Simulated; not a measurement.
# ZnP2O6 (C2/c): P_Zn, q = +3, part 2 of 2

Wanted: the geometry of P_Zn at charge +3 in ZnP2O6 (C2/c), and the states that it brings. We take a cell of 72 host atoms with 1 Zn taken out and 1 P put in.

Plane-wave PAW DFT, PBEsol; relaxation and single points of a defect supercell at fixed charge in a uniform background.

So far: Set-up; Geometry, PBEsol.

## (3) Single point

Level of this step: plane-wave PAW DFT, PBEsol; single point of a charged defect supercell on the structure relaxed with PBEsol.

Defect states can disperse in a cell of this size, so the energy is taken again at a 2×2×2 shifted mesh, on the relaxed structure. This run also reports how far each state near the gap is spread, and the spin density at the nuclei.

The sampling is now a 2×2×2 shifted mesh.

qp3_M2.point/input.yaml

```yaml
crystal:
  checkpoint: "../qp3_M2.relax_smeared.run"
  host: checkpoint
total_charge: 3
basis:
  ecutwfc: 420
  xc_grid: 2
hamiltonian:
  xc: pbesol
kpoints:
  mp_grid: { grid: [2, 2, 2], shift: [0.5, 0.5, 0.5] }
magnetization:
  spin_polarized: true
  initial_magnetization: 2
  spin_locking: { lock_magnetization: hard }
scf:
  occupations: { method: fermi_dirac, width: 0.01 }
  max_iter: 80
output:
  forces: true
  eigenvalues: true
  charged_corrections:
    epsilon: [2.92, 3.0, 2.95]
    static_epsilon: [[6.07, 0.0, -0.33], [0.0, 7.97, 0.0], [-0.33, 0.0, 7.91]]
    defect_position: [0.684134, 0.565866, 0.434134]
  eigenstates: { localisation: true }
  populations: true
  efg: {}
  band_densities: [{ bands: [v1, v1] }, { bands: [c1, c1] }]
  write_density: true
  write_potential: true
  volumetric_format: npy
checkpoint:
  read: "../qp3_M2.relax_smeared.run"
  write: "../qp3_M2.point.run"
  compress: false
  write_wavefunctions: false
  write_every: 100000
```

Launch:

```bash
dft run input.yaml --threads 4 --pin off --max-ram 7536MiB --backend cpu --events-out ev --progress --plain --runs-dir out
```

Numbers of over 12 decimals in the logs are rounded to 6 here.

Output:

```text
[...]
crystal.checkpoint: the structure is that of <dir>, a `relax` run, at its step 20: its result, under pbesol at a charge of 3 e; 72 atoms read, 0 with a starting moment; crystal.structure_sha256 for this input is
[...]
Crystal: 72 atoms, lattice volume = 823.122 Å³
Basis set: ecut = 420 eV, 16069 PW (Γ), exchange–correlation on 144×128×180 points (8 copies of the dense FFT grid, shifted against one another)
Bands: 300, of which v1, the nominal top of the filled ones, is band 227 counted from 1 (226 counted from 0)
Symmetry: 1 space group operations
[...]
k-points: 4 of 8 (time reversal used)
[...]
Stability of the state it starts from, as read at its close in the collinear treatment: not read negative (Ritz values of 1 − χ₀K, real part plus size of imaginary part, from 1.0 to 1.1, by its mixing steps under no symmetry); [...]
Starting moments: Σ|m| = 2 μB on 72 of 72 sites; this step starts from the density that it was given
[...]
iter 1 solved again at ethr=3.26e-6 eV; its pass at ethr=3.10e-3 eV (dr2=1.48e-2 eV) is discarded
SCF iter   1: F=—  HF=-62508.835023 eV  |F-HF|=—  |Δ(HF+E_count)|=         —  Δρ=1.28e-3 (↑1.04e-4 ↓1.28e-3)  dr2=1.38e-2  dr2_m=3.14e-3  M=2.000 μB ∫|m|=2.105 μB  β_m=0.30  ethr=3.26e-6  ⟨swp⟩=6.6  Hψ=20148  notcnv=0
[...]
spin=Collinear: Kerker preconditioning applied to the charge; magnetization (m = ρ↑ − ρ↓) channel mixes plain (no charge-response kernel on spin).
SCF iter   2: F=—  HF=-62508.833716 eV  |F-HF|=—  |Δ(HF+E_count)|=   1.31e-3  Δρ=6.93e-4 (↑1.71e-4 ↓6.93e-4)  dr2=3.61e-3  dr2_m=1.10e-3  M=2.000 μB ∫|m|=2.105 μB  β_m=0.41  ethr=3.03e-6  ⟨swp⟩=1.9  Hψ=2783  notcnv=0
[...]
SCF iter  19: F=-62508.833113 eV  HF=-62508.833113 eV  |F-HF|=8.68e-9  |Δ(HF+E_count)|=   1.30e-9  Δρ=5.96e-7 (↑2.90e-7 ↓5.96e-7)  dr2=1.34e-8  dr2_m=4.08e-10  M=2.000 μB ∫|m|=2.105 μB  ethr=8.46e-12  ⟨swp⟩=9.0  Hψ=13031  notcnv=0
SCF 1 converged in 19 iterations: F = -62508.833113 eV  dr2 = 1.34e-8
[...]
SCF converged after 19 iterations
[...]
Magnetization: 2.0000 μB (228.0000 up, 226.0000 down)
Absolute magnetization: 2.1082 μB (∫|ρ↑−ρ↓|, with the PAW one-centre terms)
[...]
Per-site moments (μB) at R_I (Å): [(0.013960, 0.819965), (0.040539, 0.823232), (0.173993, 0.682899), [... 69 left out ...]
Free energy (F): -62508.833113 eV
[...]
Internal energy: -62508.822798 eV  (E = F + TS)
E sigma→0 (E₀):  -62508.827956 eV
Entropy (-TS):   -0.010315 eV (-0.143 meV/atom)
Fermi energy:    4.986755 (↑ 7.622637, ↓ 4.274041) eV
[...]
--- Forces (eV/Å), atoms counted from 1 ---
  atom   1  Zn    -0.01482044    -0.01054208     0.00574821
  atom   2  Zn     0.00030525    -0.00894863     0.01626384
  atom   3  P      0.00626608    -0.00340305    -0.00010790
  [... 8 atoms left out ...]
  atom  12  P      0.02511380     0.00102280     0.00108383
  [... 6 atoms left out ...]
  atom  19  P      0.01673579    -0.00121820     0.01739060
  [... 4 atoms left out ...]
  atom  24  P      0.03241414    -0.01218859     0.01810842
  [... 3 atoms left out ...]
  atom  28  O      0.00807623     0.01303606     0.00041699
  [... 2 atoms left out ...]
  atom  31  O     -0.00559424    -0.00191933    -0.00591878
  [... 11 atoms left out ...]
  atom  43  O     -0.02969796     0.00392836     0.00733270
  [... 1 atom left out ...]
  atom  45  O      0.00916871    -0.00198105     0.02434107
  [... 22 atoms left out ...]
  atom  68  O     -0.02141489    -0.00278916    -0.02112212
  [... 2 atoms left out ...]
  atom  71  O      0.00105698    -0.00434475    -0.00224277
  [... 1 atom left out ...]
  max |Σ_I F_I| component: 8.87e-6 eV/Å
--- PAW observables at the nuclei: V_zz in 10²¹ V/m², potentials from the cell's mean, atoms counted from 1 ---
  [... 4 lines on atoms farther from the defect left out ...]
  atom   3  P  V_zz =    -6.282570   η = 0.5361   by run symmetry: allowed
            electrostatic potential = -1487.586229 V   contact ρ = 15970.094099 e/Å³   contact ρ_s (e/Å³): all electrons +22.824882, valence +22.350493
  [... 16 lines on atoms farther from the defect left out ...]
  atom  12  P  V_zz =    -4.687099   η = 0.4006   by run symmetry: allowed
[...]
atom  19  P  V_zz =    -6.145883   η = 0.3329   by run symmetry: allowed
[...]
atom  24  P  V_zz =    -5.373817   η = 0.3731   by run symmetry: allowed
[...]
atom  28  O  V_zz =   +15.767375   η = 0.1407   by run symmetry: allowed
[...]
atom  31  O  V_zz =   +15.806354   η = 0.1427   by run symmetry: allowed
[...]
atom  43  O  V_zz =    +8.486575   η = 0.9598   by run symmetry: allowed
[...]
atom  45  O  V_zz =    +8.594656   η = 0.9512   by run symmetry: allowed
[...]
atom  68  O  V_zz =   +13.776829   η = 0.4700   by run symmetry: allowed
[...]
atom  71  O  V_zz =    +9.672847   η = 0.7979   by run symmetry: allowed
[...]
--- Charged-cell corrections in eV (Makov–Payne, q = +3.000 e, ε = [2.920, 3.000, 2.950] of the electrons, [[6.070, 0.000, -0.330], [0.000, 7.970, 0.000], [-0.330, 0.000, 7.910]] with the ions) ---
[...]
F Makov-Payne    = n/a  (the rows are of the electrons' constant alone; dft place-levels tells what screens the charge)
[...]
--- Band table (eV; the first three rows and the last of 8) ---
[...]
[... further k-points left out ...]
--- Löwdin populations: 72 sites ---
  site symbol       q [e]    m [muB]
     0     Zn     10.4578     0.0118
     1     Zn     10.4401     0.0343
     2      P      3.3114     0.4800
  [... 8 atoms left out ...]
    11      P      2.8103     0.0090
  [... 6 atoms left out ...]
    18      P      2.8205     0.0060
  [... 4 atoms left out ...]
    23      P      2.8008     0.0080
  [... 3 atoms left out ...]
    27      O      6.6793     0.0332
  [... 2 atoms left out ...]
    30      O      6.6826     0.0187
  [... 11 atoms left out ...]
    42      O      6.7888     0.0762
  [... 1 atom left out ...]
    44      O      6.8027     0.0692
  [... 22 atoms left out ...]
    67      O      6.6788     0.0603
  [... 2 atoms left out ...]
    70      O      6.7420     0.1294
  [... 1 atom left out ...]
  spilling = 0.015410 (of n_electrons = 454.000000)
--- Band densities, each state counted as filled ---
  window                                       electrons  max residual (eV)  cut levels
  bands: [v1, v1]                    1.000000 + 1.000000             5.2e-7           0
  bands: [c1, c1]                    1.000000 + 1.000000             3.2e-4           0
```

Run time: 5.1 min. Hardware: 4 threads of Arm Neoverse V1, shared host; peak memory 5 GiB; 20 min of CPU time.

Under PBEsol at a 2×2×2 shifted mesh the largest force component on this structure is 0.14 eV/Å, so it isn't at rest in these settings.

States next to the filling edge at the first k-point, on the run's own zero (eigenstates.tsv). The participation number counts the atoms that a state is spread over, of 72; bands count from 0.

| spin | band | energy (eV) | occupation | participation | largest share on | share |
| --- | --- | --- | --- | --- | --- | --- |
| down | 220 | 4.072 | 1.00 | 26.6 | O30 | 0.10 |
| down | 221 | 4.088 | 1.00 | 31.8 | O35 | 0.07 |
| down | 222 | 4.124 | 1.00 | 31.8 | O35 | 0.07 |
| down | 223 | 4.195 | 1.00 | 30.3 | O25 | 0.09 |
| down | 224 | 4.226 | 0.99 | 25.4 | O34 | 0.08 |
| down | 225 | 4.259 | 0.82 | 33.4 | O41 | 0.06 |
| down | 226 | 4.322 | 0.01 | 31.7 | O70 | 0.07 |
| down | 227 | 6.428 | 0.00 | 6.0 | P3 | 0.36 |
| down | 228 | 9.618 | 0.00 | 63.2 | Zn4 | 0.04 |
| down | 229 | 10.094 | 0.00 | 13.5 | P3 | 0.22 |
| down | 230 | 10.632 | 0.00 | 44.2 | P3 | 0.07 |
| up | 222 | 4.069 | 1.00 | 31.5 | O35 | 0.07 |
| up | 223 | 4.128 | 1.00 | 29.0 | O25 | 0.08 |
| up | 224 | 4.154 | 1.00 | 29.6 | O65 | 0.07 |
| up | 225 | 4.197 | 1.00 | 34.6 | O41 | 0.06 |
| up | 226 | 4.232 | 1.00 | 33.6 | O70 | 0.07 |
| up | 227 | 5.680 | 1.00 | 6.6 | P3 | 0.33 |
| up | 228 | 9.575 | 0.00 | 63.4 | Zn4 | 0.04 |
| up | 229 | 9.795 | 0.00 | 9.1 | P3 | 0.29 |
| up | 230 | 10.497 | 0.00 | 17.3 | P3 | 0.20 |
| up | 231 | 10.604 | 0.00 | 33.2 | P3 | 0.10 |
| up | 232 | 10.722 | 0.00 | 42.6 | Zn1 | 0.07 |

Valence electrons by atom (Löwdin), nearest atoms first, with the excess over far atoms of the same element, which can also hold differences between inequivalent host sites (the log counts sites from 0):

| atom | distance from the centre (Å) | electrons | excess |
| --- | --- | --- | --- |
| P3 | 0.23 | 3.311 | 0.501 |
| O28 | 1.75 | 6.679 | -0.133 |
| O68 | 1.81 | 6.679 | -0.134 |
| O31 | 1.82 | 6.683 | -0.130 |
| O71 | 1.97 | 6.742 | -0.070 |
| O43 | 2.14 | 6.789 | -0.024 |
| O45 | 2.19 | 6.803 | -0.010 |
| P24 | 3.10 | 2.801 | -0.010 |

The largest moments in the atoms' spheres: P3 0.17, O71 0.11, O43 0.06, O68 0.06, O45 0.06, O70 0.04 μB.

Contact couplings A = (2/3) μ0 ge μB gN μN ρs / (2S h), for each element's most abundant magnetic isotope:

```csv
atom,isotope,distance from the centre (Å),contact spin density (e/Å³),A (MHz)
P3,31P,0.23,22.8,3062.8
O71,17O,1.97,1.34,-60.1
P15,31P,3.32,0.411,55.2
P12,31P,3.23,0.355,47.6
O28,17O,1.75,0.956,-43.0
O31,17O,1.82,0.934,-42.0
O68,17O,1.81,0.932,-41.9
O43,17O,2.14,0.926,-41.6
O45,17O,2.19,0.715,-32.1
P24,31P,3.10,0.225,30.2
```

Spin density in the bc plane at fractional x = 0.684, through the centre, with atoms of P and Zn and O within 0.45 Å of it.

Ten even steps from '0' (0.00 e/Å³) to '9' (0.30 e/Å³), each cell a mean:
```
000000000000001100000000000
000000000000000210000000000
000000000000000000000000000
000000000000000000000000000
000000000000000000000000000
000000000000000000000000000
000000000000000000000000000
000000000000000000000000000
000000000000000000000000000
000000000000000000000000000
000000000000003200000000000
000000000000000000000000000
000000000000000120000000000
000000000000012475100000000
000000000000003698300000000
000000000000000023200000000
000000000000000110000000000
000000000000000034100000000
000000000000000001100000000
000000000000000000000000000
000000000000000000000000000
000000000000000000000000000
001000000000000000000000000
000000000000000000000000000
```
Columns run along b (9.5 Å), rows up along c (13.2 Å). Atoms in or near the plane, at fractional coordinates: P at (0.54, 0.45), Zn at (0.56, 0.95), P at (0.52, 0.19), P at (0.52, 0.68), O at (0.53, 0.12), O at (0.51, 0.60), O at (0.05, 0.09), O at (0.04, 0.61), O at (0.64, 0.23), O at (0.65, 0.71), O at (0.30, 0.35), O at (0.30, 0.84).

Electrostatic potential energy in the bc plane at fractional x = 0.684, through the centre, with atoms of P and Zn and O within 0.45 Å of it. With pseudopotentials it is smooth inside the atoms' cores, unlike the true potential.

Values in eV, 13 rows by 16 columns, each cell a mean:
```
 11  10   8   3   3   8   9  -6 -31 -32  -7   8   8   5   6   9
  3  10  11   2 -18  -5   8   9   1 -13 -14   4   8   4  -8  -9
  1   7  11  10  -9 -31 -12  -2   6   5   7   9  10  10   7   0
 10  10  11  11  11   7  -8 -39 -34 -28 -34  -8   9   9  10  10
 -6   6  11  11  11  10   6 -19 -33 -20  -9 -11   7   8   7   4
-11 -24   2   9   9   8   4 -12 -34 -16   7  10  11  11   9   8
 10   8   3  -1   3   6   0 -33 -37 -17   6   9   9   9  10  11
  9  11   9  -2 -13   1   6  -3 -29 -39 -11   7   8   3  -2   1
  0   8  11   6 -25 -35  -5   6   6   0   3   8  10   8   0  -8
  6   8  11  12  10   0 -10 -28 -18 -27 -28   1  10  11  10   8
 11  11  11  12  12  11   7 -16 -38 -24 -11  -5   9   8   9  10
-16 -10   9  11  11  11  10   3 -29 -22   4  10  10   9   7   5
  4 -13  -4   7  10  10   7  -4  -8  -7   6  11  11  11  10  10
```
Columns run along b (9.5 Å; values clipped at the 3rd and 97th percentile), rows up along c (13.2 Å). Atoms in or near the plane, at fractional coordinates: P at (0.54, 0.45), Zn at (0.56, 0.95), P at (0.52, 0.19), P at (0.52, 0.68), O at (0.53, 0.12), O at (0.51, 0.60), O at (0.05, 0.09), O at (0.04, 0.61), O at (0.64, 0.23), O at (0.65, 0.71), O at (0.30, 0.35), O at (0.30, 0.84).

Valence density in the bc plane at fractional x = 0.684, through the centre, with atoms of P and Zn and O within 0.45 Å of it. It is the smooth field of the valence electrons, not physical close to the nuclei.

Values in e/Å³, 13 rows by 16 columns, each cell a mean:
```
 0  0  0  0  0  0  0  1 11 15  1  0  0  0  0  0
 0  0  0  1  3  1  0  0  0  2  1  0  0  0  1  1
 0  0  0  0  2  4  2  0  0  1  0  0  0  0  0  0
 0  0  0  0  0  0  1  1  1  3  5  2  0  0  0  0
 2  1  0  0  0  0  0  2  2  1  2  2  0  0  0  1
 2  3  1  0  0  0  0  2  4  2  0  0  0  0  0  0
 0  0  1  0  0  0  0  1  1  1  0  0  0  0  0  0
 0  0  0  1  2  1  0  0  0  1  1  0  0  0  1  1
 1  0  0  0  4  5  1  0  0  1  0  0  0  0  0  1
 0  0  0  0  0  1  1  1  1  3  4  1  0  0  0  0
 0  0  0  0  0  0  0  1  1  1  2  1  0  0  0  0
 2  2  0  0  0  0  0  1  3  3  0  0  0  0  0  1
 1  2  1  0  0  0  0  0  1  1  1  0  0  0  0  0
```
Columns run along b (9.5 Å), rows up along c (13.2 Å). Atoms in or near the plane, at fractional coordinates: P at (0.54, 0.45), Zn at (0.56, 0.95), P at (0.52, 0.19), P at (0.52, 0.68), O at (0.53, 0.12), O at (0.51, 0.60), O at (0.05, 0.09), O at (0.04, 0.61), O at (0.64, 0.23), O at (0.65, 0.71), O at (0.30, 0.35), O at (0.30, 0.84).

## (4) Outcome

| Property | Result |
| --- | --- |
| charge | +3 |
| total moment | 2.00 μB, locked in the input |
| energy over the lowest state of this charge, uncorrected | 2.50 eV |
| energy gained in the first finished relaxation of this state as set up | 3.65 eV, from the randomly displaced start |
| largest displacement from the ideal sites | 0.41 Å |
| neighbours of P3 | O 1.66, O 1.66, O 1.71, O 2.13, O 2.27, O 2.36 Å |
| move of P3 off its site | 0.24 Å |
| states at the filling edge | filled in part |
| largest moment in an atom's sphere | 0.17 μB on P3 |

**Reading.** At charge +3 the cell relaxes by 3.65 eV from its start (a figure that depends in part on that start) in its first finished relaxation; after the last one (PBEsol) atoms stand up to 0.41 Å from the ideal sites. Another run of this charge, with another spin or start, lies 2.50 eV lower under PBEsol at a 2×2×2 shifted mesh, so this is not the ground state. The energy fell by 3.653 eV from the randomly displaced start; against the sites as typed, O28 ends farthest off, by 0.41 Å, once the mean shift is taken out. Under PBEsol at a 2×2×2 shifted mesh, some levels at the filling edge are filled in part, under a smearing of 0.01 eV. Under PBEsol the spin or a carrier reads as spread out; as far as it is, those hyperfine couplings shrink as the cell grows and aren't those of a centre alone. Fixed occupations did not converge here, and a width of 0.01 eV did. What this leaves open: PBEsol makes the gap too small and tends to spread out bound carriers; force components of up to 0.14 eV/Å remain in a run at the final settings.

[Logs are printed without paths, hosts, clocks, repeated set-up lines and the standing remarks that a program may print on its own settings, such as how far it seeks lower states.]

[Hosts, paths, dates, database ids (printed as entryN), source tags and the programs' standing remarks are cut or masked in the printed files.]

[A defect's name tells the site on which it was built; relaxed atoms can leave that site.]

[For some hosts the program warned that the k-mesh of the response run may be too coarse for force constants and the static dielectric constant; such warnings are not shown here.]
